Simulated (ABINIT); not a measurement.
## How the form of the self-energy moves the gap of AlAs (F-43m)

Wanted: the gap of AlAs (F-43m) under several approximations, with cost.

Method: PBE and many-body steps on it, plane waves, in ABINIT 10.8.3.

**What was measured.**

- Gap 3.018 eV: lowest direct gap at Gamma; earlier measurement quoted from literature, technique not stated; 300 K; bulk crystal (pure AlAs, literature value used as model input) (quoted in “Simultaneous Measurement of Mid-Infrared Refractive Indices in Thin-Film Heterostructures: Methodology and Results for GaAs/AlGaAs”, 2023, arxiv:2301.08293).

## Step 1: The starting structure

It takes space group F-43m (No. 216, cubic). The conventional cell has a = 5.661 Å, b = 5.661 Å, c = 5.661 Å, α = 90.00°, β = 90.00°, γ = 90.00°. Al has 4 As at 2.45 Å nearest. As has 4 Al at 2.45 Å nearest. Farther neighbours are not listed.

Structure file:

```cif
data_structure
_symmetry_space_group_name_H-M 'P 1'
_symmetry_Int_Tables_number 1
_cell_length_a 4.0028
_cell_length_b 4.0028
_cell_length_c 4.0028
_cell_angle_alpha 60.000
_cell_angle_beta 60.000
_cell_angle_gamma 60.000
_cell_volume 45.35
loop_
_atom_site_label
_atom_site_type_symbol
_atom_site_fract_x
_atom_site_fract_y
_atom_site_fract_z
_atom_site_occupancy
Al1 Al 0.00000 0.00000 0.00000 1
As2 As 0.25000 0.25000 0.25000 1
```

The cell and positions come from the Crystallography Open Database and are kept as given unless a step says otherwise.

## Step 2: Empty states on the mesh, 6×6×6 mesh, 152 bands

This step: ABINIT 10.8.3; DFT, PBE, plane waves, norm-conserving pseudopotentials.

The sums over transitions need many empty states on a uniform mesh; this step solves for them.

The input, run.abi:

```
acell 3*1.0 Angstrom
rprim 
  -0.000000000000 2.830400000000 2.830400000000
  2.830400000000 0.000000000000 2.830400000000
  2.830400000000 2.830400000000 0.000000000000
ntypat 2
znucl 13 33
natom 2
typat 1 2
xred 
  0.000000000000 0.000000000000 0.000000000000
  0.250000000000 0.250000000000 0.250000000000
pp_dirpath "pseudos"
pseudos "Al.upf, As.upf"
ecut 38
ngkpt 6 6 6
nshiftk 1
shiftk 0 0 0
kptopt 1
chksymbreak 0
irdden 1
istwfk *1
nband 152
prtvol 0
optdriver 6
gwr_task "HDIAGO"
paral_kgb 0
occopt 1
indata_prefix "in"
outdata_prefix "out"
tmpdata_prefix "tmp"
```

The run is started by

```sh
OMP_NUM_THREADS=1 mpirun -n 4 abinit run.abi > log
```

The log of the run:

```text
.Version 10.8.3 of ABINIT. v10.8.2 released Aug 2026.

 Symmetries : space group F-4 3 m (#216); Bravais cF (face-center cubic)
[... echo of the input left out ...]
== DATASET  1 ==================================================================
-   mpi_nproc: 4, omp_nthreads: 1 (-1 if OMP is not activated)

--- !DatasetInfo
iteration_state: {dtset: 1, }
dimensions: {natom: 2, nkpt: 16, mband: 152, nsppol: 1, nspinor: 1, nspden: 1, mpw: 3479, }
cutoff_energies: {ecut:  38.0, pawecutdg:  -1.0, }
[...]
Indirect band gap semiconductor
 Fundamental gap:     1.436 (eV)
   VBM:     3.572 (eV) at k: [ 0.0000E+00,  0.0000E+00,  0.0000E+00]
   CBM:     5.009 (eV) at k: [ 5.0000E-01,  5.0000E-01,  0.0000E+00]
 Direct gap:         2.045 (eV) at k: [ 0.0000E+00,  0.0000E+00,  0.0000E+00]

== END DATASET(S) ==============================================================
================================================================================

 -outvars: echo values of variables after computation  --------
           etotal      0.0000000000E+00
            nband         152
             nkpt          16
          spgroup         216
 [... the other variables as echoed above ...]

 Calculation completed.
```

Run time: 2.6 min. Hardware: 4 MPI ranks of Intel Xeon Platinum 8259CL at 2.50GHz (Skylake/Cascade Lake), shared host; peak memory 2.8 GiB.

Numbers from this step:

| Property | Result |
| --- | --- |
| gap | 1.436 eV |
| k of the valence top | 0, 0, 0 |
| k of the conduction bottom | 0.5, 0.5, 0 |
| least direct gap | 2.045 eV |
| k points computed | 16 |
| lowest point of the top converged band, above the valence top | 108.1505 eV |

On this mesh the gap is 1.436 eV.

The density comes from a self-consistent run that is not shown.

## Step 3: Screening, 6×6×6 mesh, 144 bands, screening to 190.5 eV

The RPA dielectric matrix is built and inverted for each q.

This step: RPA screening on PBE, plane waves, norm-conserving pseudopotentials.

run.abi, as its differences from that of step 2:

```diff
@@ -20,10 +20,11 @@
 chksymbreak 0
-irdden 1
 istwfk *1
-nband 152
-prtvol 0
-optdriver 6
-gwr_task "HDIAGO"
-paral_kgb 0
 occopt 1
+irdwfk 1
+optdriver 3
+nband 144
+ecuteps 7
+inclvkb 2
+awtr 1
+symchi 1
 indata_prefix "in"
```

The log of the run:

```text
.Version 10.8.3 of ABINIT. v10.8.2 released Aug 2026.

 Symmetries : space group F-4 3 m (#216); Bravais cF (face-center cubic)
[... echo of the input left out ...]
== DATASET  1 ==================================================================
-   mpi_nproc: 4, omp_nthreads: 1 (-1 if OMP is not activated)

--- !DatasetInfo
iteration_state: {dtset: 1, }
dimensions: {natom: 2, nkpt: 16, mband: 144, nsppol: 1, nspinor: 1, nspden: 1, mpw: 3479, }
cutoff_energies: {ecut:  38.0, pawecutdg:  -1.0, }
electrons: {nelect:   1.80000000E+01, charge:   0.00000000E+00, occopt:   1.00000000E+00, tsmear:   1.00000000E-02, }

 SCREENING: Calculation of the susceptibility and dielectric matrices

 Based on a program developped by R.W. Godby, V. Olevano, G. Onida, and L. Reining.
 Incorporated in ABINIT by V. Olevano, G.-M. Rignanese, and M. Torrent.
.Using double precision arithmetic ; gwpc =  8

[... cell and pseudopotentials left out ...]
--------------------------------------------------------------------------------

 ==== K-mesh for the wavefunctions ====
 Number of points in the irreducible wedge :    16
[... list of points left out ...]
 Together with 24 symmetry operations and time-reversal symmetry
 yields   216 points in the full Brillouin Zone.

 ==== Q-mesh for the screening function ====
 Number of points in the irreducible wedge :    16
[... list of points left out ...]
 Together with 24 symmetry operations and time-reversal symmetry
 yields   216 points in the full Brillouin Zone.

 setmesh: FFT mesh size selected  =    30x   30x   30
          total number of points  =        27000

 vcoul_init : cutoff-mode = AUXILIARY_FUNCTION
 q-points for optical limit:   1
     1)      0.000010    0.000020    0.000030

- screening: taking advantage of time-reversal symmetry
- Maximum band index for partially occupied states nbvw = 9
- Remaining bands to be divided among processors   nbcw = 135
- Number of bands treated by each node ~33

 Number of electrons calculated from density =   18.0000; Expected =   18.0000
 average of density, n =  0.058817
 r_s =    1.5952
 omega_plasma =   23.3941 [eV]

 calculating chi0 at frequencies [eV] :
  1    0.000000E+00    0.000000E+00
  2    0.000000E+00    2.339413E+01

--------------------------------------------------------------------------------
  q-point number  1        q = ( 0.000000, 0.000000, 0.000000) [r.l.u.]
--------------------------------------------------------------------------------
[... chi0 elements left out ...]
 For q-point:  0.000010 0.000020 0.000030
  dielectric constant =  10.1384
  dielectric constant without local fields =  11.5018

  Average fulfillment of the sum rule on Im[epsilon] for q-point    1 :     74.78  [%]
[... wings left out ...]
  q-point number  2        q = ( 0.166667, 0.000000, 0.000000) [r.l.u.]
--------------------------------------------------------------------------------
[... chi0 elements left out ...]
  Average fulfillment of the sum rule on Im[epsilon] for q-point    2 :     89.99  [%]

 [... 14 further q-points ...]
```

The job ended after 8.7 min (4 MPI ranks; peak memory 1.8 GiB; 35 min of CPU time).

This step gave:

* ε∞ with local fields, on this mesh, along the program's q direction: 10.14
* the same without local fields: 11.50
* plasma frequency: 23.39 eV
* plane waves in the screening matrix: 283

Local fields lower ε∞ by 12 %.

## Step 4: G0W0, Godby-Needs plasmon pole

The self-energy is evaluated for the states that the input lists, and the levels follow from it, in one-shot runs by the linearised quasiparticle equation.

This step: G0W0 on PBE, plane waves, norm-conserving pseudopotentials.

run.abi, as its differences from that of step 3:

```diff
@@ -23,8 +23,17 @@
 irdwfk 1
-optdriver 3
+optdriver 4
 nband 144
+gwcalctyp 0
+ecutsigx 38
+symsigma 1
+nkptgw 2
+kptgw 
+  0.0000000000 0.0000000000 0.0000000000
+  0.5000000000 0.5000000000 0.0000000000
+bdgw 
+  7 13
+  8 11
 ecuteps 7
-inclvkb 2
-awtr 1
-symchi 1
+irdscr 1
+ppmodel 1
 indata_prefix "in"
```

The log of the run:

```text
.Version 10.8.3 of ABINIT. v10.8.2 released Aug 2026.

 Symmetries : space group F-4 3 m (#216); Bravais cF (face-center cubic)
[... echo of the input left out ...]
== DATASET  1 ==================================================================
-   mpi_nproc: 4, omp_nthreads: 1 (-1 if OMP is not activated)

--- !DatasetInfo
iteration_state: {dtset: 1, }
dimensions: {natom: 2, nkpt: 16, mband: 144, nsppol: 1, nspinor: 1, nspden: 1, mpw: 3479, }
cutoff_energies: {ecut:  38.0, pawecutdg:  -1.0, }
electrons: {nelect:   1.80000000E+01, charge:   0.00000000E+00, occopt:   1.00000000E+00, tsmear:   1.00000000E-02, }

 SIGMA: Calculation of the GW corrections

 Based on a program developped by R.W. Godby, V. Olevano, G. Onida, and L. Reining.
 Incorporated in ABINIT by V. Olevano, G.-M. Rignanese, and M. Torrent.
.Using double precision arithmetic ; gwpc =  8

[... cell and pseudopotentials left out ...]
--------------------------------------------------------------------------------

 ==== K-mesh for the wavefunctions ====
 Number of points in the irreducible wedge :    16
[... list of points left out ...]
 Together with 24 symmetry operations and time-reversal symmetry
 yields   216 points in the full Brillouin Zone.

 ==== Q-mesh for screening function ====
 Number of points in the irreducible wedge :    16
[... list of points left out ...]
 Together with 24 symmetry operations and time-reversal symmetry
 yields   216 points in the full Brillouin Zone.

 vcoul_init : cutoff-mode = AUXILIARY_FUNCTION
 q-points for optical limit:   1
     1)      0.000010    0.000020    0.000030
 setmesh: FFT mesh size selected  =    45x   45x   45
          total number of points  =        91125

 Number of electrons calculated from density =   18.0000; Expected =   18.0000
 average of density, n =  0.058817
 r_s =    1.5952
 omega_plasma =   23.3941 [eV]

 === KS Band Gaps ===
  >>>> For spin  1
   Minimum direct gap =   2.0450 [eV], located at k-point      :   0.0000  0.0000  0.0000
   Fundamental gap    =   1.4364 [eV], Top of valence bands at :   0.0000  0.0000  0.0000
                                       Bottom of conduction at :   0.5000  0.5000  0.0000
 SIGMA fundamental parameters:
 PLASMON POLE MODEL  1
 number of plane-waves for SigmaX                 3479
 number of plane-waves for SigmaC and W            283
 number of plane-waves for wavefunctions          3479
 number of bands                                   144
 number of independent spin polarizations            1
 number of spinorial components                      1
 number of k-points in IBZ                          16
 number of q-points in IBZ                          16
 number of symmetry operations                      24
 number of k-points in BZ                          216
 number of q-points in BZ                          216
 number of frequencies for dSigma/dE                 9
 frequency step for dSigma/dE [eV]                0.25
 number of omega for Sigma on real axis              0
 max omega for Sigma on real axis  [eV]           0.00
 zcut for avoiding poles [eV]                     0.10

 EPSILON^-1 parameters (SCR file):
 dimension of the eps^-1 matrix on file            283
 dimension of the eps^-1 matrix used               283
 number of plane-waves for wavefunctions          3479
 number of bands                                   144
 number of q-points in IBZ                          16
 number of frequencies                               2
 number of real frequencies                          1
 number of imag frequencies                          1

 matrix elements of self-energy operator (all in [eV])

 Perturbative Calculation

--- !SelfEnergy_ee
iteration_state: {dtset: 1, }
kpoint     : [   0.000,    0.000,    0.000, ]
spin       : 1
KS_gap     :    2.045
QP_gap     :    3.101
Delta_QP_KS:    1.056
data: !SigmaeeData |
     Band     E0 <VxcDFT>   SigX SigC(E0)      Z dSigC/dE  Sig(E)    E-E0       E
        7   3.572 -12.465 -15.110   1.202   0.781  -0.280 -13.593  -1.128   2.444
        8   3.572 -12.465 -15.110   1.202   0.781  -0.280 -13.593  -1.128   2.444
        9   3.572 -12.465 -15.110   1.202   0.781  -0.280 -13.593  -1.128   2.444
       10   5.617 -11.525  -7.852  -3.764   0.791  -0.265 -11.597  -0.072   5.545
       11   7.866  -9.431  -4.948  -4.328   0.783  -0.278  -9.310   0.122   7.988
       12   7.866  -9.431  -4.948  -4.328   0.783  -0.278  -9.310   0.122   7.988
       13   7.866  -9.431  -4.948  -4.328   0.783  -0.278  -9.310   0.122   7.988

--- !SelfEnergy_ee
iteration_state: {dtset: 1, }
kpoint     : [   0.500,    0.500,    0.000, ]
spin       : 1
KS_gap     :    3.609
QP_gap     :    4.692
Delta_QP_KS:    1.083
data: !SigmaeeData |
     Band     E0 <VxcDFT>   SigX SigC(E0)      Z dSigC/dE  Sig(E)    E-E0       E
        8   1.400 -11.210 -14.560   1.856   0.768  -0.302 -12.357  -1.147   0.253
        9   1.400 -11.210 -14.560   1.856   0.768  -0.302 -12.357  -1.147   0.253
       10   5.009  -8.331  -4.737  -3.673   0.800  -0.250  -8.395  -0.063   4.945
       11   5.873  -8.984  -5.211  -3.718   0.797  -0.254  -8.941   0.043   5.916

== END DATASET(S) ==============================================================
================================================================================

 -outvars: echo values of variables after computation  --------
           etotal      0.0000000000E+00
            nband         144
             nkpt          16
          spgroup         216
 [... the other variables as echoed above ...]

 Calculation completed.
```

It took 55 s on 4 MPI ranks; peak memory 1.8 GiB.

This step gave:

```yaml
g0w0_gap_on_the_points_computed: 2.501 eV
starting_gap_on_the_mesh: 1.436 eV
k_of_the_valence_top: 0, 0, 0
k_of_the_conduction_bottom: 0.5, 0.5, 0
z_at_the_valence_top: 0.781
z_at_the_conduction_bottom: 0.8
least_direct_g0w0_gap_on_the_computed_points: 3.101 eV
```

The gap on the mesh goes from 1.44 eV to 2.50 eV, a correction of +1.06 eV.

## Step 5: G0W0, Hybertsen-Louie plasmon pole

run.abi, as its differences from that of step 4:

```diff
@@ -37,3 +37,3 @@
 irdscr 1
-ppmodel 1
+ppmodel 2
 indata_prefix "in"
```

The log of the run:

```text
.Version 10.8.3 of ABINIT. v10.8.2 released Aug 2026.

 Symmetries : space group F-4 3 m (#216); Bravais cF (face-center cubic)
[... echo of the input left out ...]
== DATASET  1 ==================================================================
-   mpi_nproc: 4, omp_nthreads: 1 (-1 if OMP is not activated)

--- !DatasetInfo
iteration_state: {dtset: 1, }
dimensions: {natom: 2, nkpt: 16, mband: 144, nsppol: 1, nspinor: 1, nspden: 1, mpw: 3479, }
cutoff_energies: {ecut:  38.0, pawecutdg:  -1.0, }
electrons: {nelect:   1.80000000E+01, charge:   0.00000000E+00, occopt:   1.00000000E+00, tsmear:   1.00000000E-02, }

 SIGMA: Calculation of the GW corrections

 Based on a program developped by R.W. Godby, V. Olevano, G. Onida, and L. Reining.
 Incorporated in ABINIT by V. Olevano, G.-M. Rignanese, and M. Torrent.
.Using double precision arithmetic ; gwpc =  8

[... cell and pseudopotentials left out ...]
--------------------------------------------------------------------------------

 ==== K-mesh for the wavefunctions ====
 Number of points in the irreducible wedge :    16
[... list of points left out ...]
 Together with 24 symmetry operations and time-reversal symmetry
 yields   216 points in the full Brillouin Zone.

 ==== Q-mesh for screening function ====
 Number of points in the irreducible wedge :    16
[... list of points left out ...]
 Together with 24 symmetry operations and time-reversal symmetry
 yields   216 points in the full Brillouin Zone.

 vcoul_init : cutoff-mode = AUXILIARY_FUNCTION
 q-points for optical limit:   1
     1)      0.000010    0.000020    0.000030
 setmesh: FFT mesh size selected  =    45x   45x   45
          total number of points  =        91125

 Number of electrons calculated from density =   18.0000; Expected =   18.0000
[...]
number of omega for Sigma on real axis              0
 max omega for Sigma on real axis  [eV]           0.00
 zcut for avoiding poles [eV]                     0.10

 EPSILON^-1 parameters (SCR file):
 dimension of the eps^-1 matrix on file            283
 dimension of the eps^-1 matrix used               283
 number of plane-waves for wavefunctions          3479
 number of bands                                   144
 number of q-points in IBZ                          16
 number of frequencies                               2
 number of real frequencies                          1
 number of imag frequencies                          1

 matrix elements of self-energy operator (all in [eV])

 Perturbative Calculation

--- !SelfEnergy_ee
iteration_state: {dtset: 1, }
kpoint     : [   0.000,    0.000,    0.000, ]
spin       : 1
KS_gap     :    2.045
QP_gap     :    3.064
Delta_QP_KS:    1.019
data: !SigmaeeData |
     Band     E0 <VxcDFT>   SigX SigC(E0)      Z dSigC/dE  Sig(E)    E-E0       E
        7   3.572 -12.465 -15.110   0.778   0.837  -0.195 -14.028  -1.562   2.010
        8   3.572 -12.465 -15.110   0.778   0.837  -0.195 -14.028  -1.562   2.010
        9   3.572 -12.465 -15.110   0.778   0.837  -0.195 -14.028  -1.562   2.010
[...]
--- !SelfEnergy_ee
iteration_state: {dtset: 1, }
kpoint     : [   0.500,    0.500,    0.000, ]
spin       : 1
KS_gap     :    3.609
QP_gap     :    4.847
Delta_QP_KS:    1.238
data: !SigmaeeData |
     Band     E0 <VxcDFT>   SigX SigC(E0)      Z dSigC/dE  Sig(E)    E-E0       E
[...]
10   5.009  -8.331  -4.737  -4.060   0.848  -0.179  -8.726  -0.395   4.614
       11   5.873  -8.984  -5.211  -4.134   0.846  -0.182  -9.290  -0.306   5.568

== END DATASET(S) ==============================================================
================================================================================

 -outvars: echo values of variables after computation  --------
           etotal      0.0000000000E+00
            nband         144
             nkpt          16
          spgroup         216
 [... the other variables as echoed above ...]

 Calculation completed.
```

Wall time 52 s (4 MPI ranks); peak memory 1.8 GiB.

This step gave:

```
G0W0 gap on the points computed              : 2.604 eV
starting gap on the mesh                     : 1.436 eV
k of the valence top                         : 0, 0, 0
k of the conduction bottom                   : 0.5, 0.5, 0
Z at the valence top                         : 0.837
Z at the conduction bottom                   : 0.848
least direct G0W0 gap on the computed points : 3.064 eV
```

Against G0W0 in ABINIT (6×6×6 mesh, 144 bands, screening to 190.5 eV, Godby-Needs plasmon pole), the gap moves by +0.103 eV.

## Step 6: G0W0, von der Linden-Horsch plasmon pole

run.abi, as its differences from that of step 5:

```diff
@@ -37,3 +37,3 @@
 irdscr 1
-ppmodel 2
+ppmodel 3
 indata_prefix "in"
```

The log of the run:

```text
.Version 10.8.3 of ABINIT. v10.8.2 released Aug 2026.

 Symmetries : space group F-4 3 m (#216); Bravais cF (face-center cubic)
[... echo of the input left out ...]
== DATASET  1 ==================================================================
-   mpi_nproc: 4, omp_nthreads: 1 (-1 if OMP is not activated)

--- !DatasetInfo
iteration_state: {dtset: 1, }
dimensions: {natom: 2, nkpt: 16, mband: 144, nsppol: 1, nspinor: 1, nspden: 1, mpw: 3479, }
cutoff_energies: {ecut:  38.0, pawecutdg:  -1.0, }
[...]
Band     E0 <VxcDFT>   SigX SigC(E0)      Z dSigC/dE  Sig(E)    E-E0       E
[...]
10   5.009  -8.331  -4.737  -4.301   0.867  -0.153  -8.944  -0.613   4.396
       11   5.873  -8.984  -5.211  -4.356   0.864  -0.158  -9.488  -0.504   5.369

== END DATASET(S) ==============================================================
================================================================================

 -outvars: echo values of variables after computation  --------
           etotal      0.0000000000E+00
            nband         144
             nkpt          16
          spgroup         216
 [... the other variables as echoed above ...]

 Calculation completed.
```

It took 28 s on 4 MPI ranks; peak memory 1.7 GiB.

This step gave:

| Item | Value |
| --- | --- |
| G0W0 gap on the points computed | 2.544 eV |
| starting gap on the mesh | 1.436 eV |
| k of the valence top | 0, 0, 0 |
| k of the conduction bottom | 0.5, 0.5, 0 |
| least direct G0W0 gap on the computed points | 3.161 eV |

Against G0W0 in ABINIT (6×6×6 mesh, 144 bands, screening to 190.5 eV, Godby-Needs plasmon pole), the gap moves by +0.043 eV.

(Part 1 of 2 ends here.)

[Paths, hosts, dates, memory and timing lines, banners, echoed tables and standing remarks are left out of the program output.]

[Logs are printed without paths, hosts, clocks, repeated set-up lines and the standing remarks that a program may print on its own settings, such as how far it seeks lower states.]

[Runs of the session that timed out or met a known fault of the program may be left out.]

[Hosts, paths, dates, database ids (printed as entryN), source tags and the programs' standing remarks are cut or masked in the printed files.]

[G0W0 gaps are taken among the corrected bands and points alone; a level outside them can change the order at an edge.]

[Where the unnamed code stands beside ABINIT at settings called matched, ABINIT's density can come from a denser mesh and the files from another edition; pairs whose starting gaps differed by over 0.03 eV were left out, so agreement reads better than it is.]
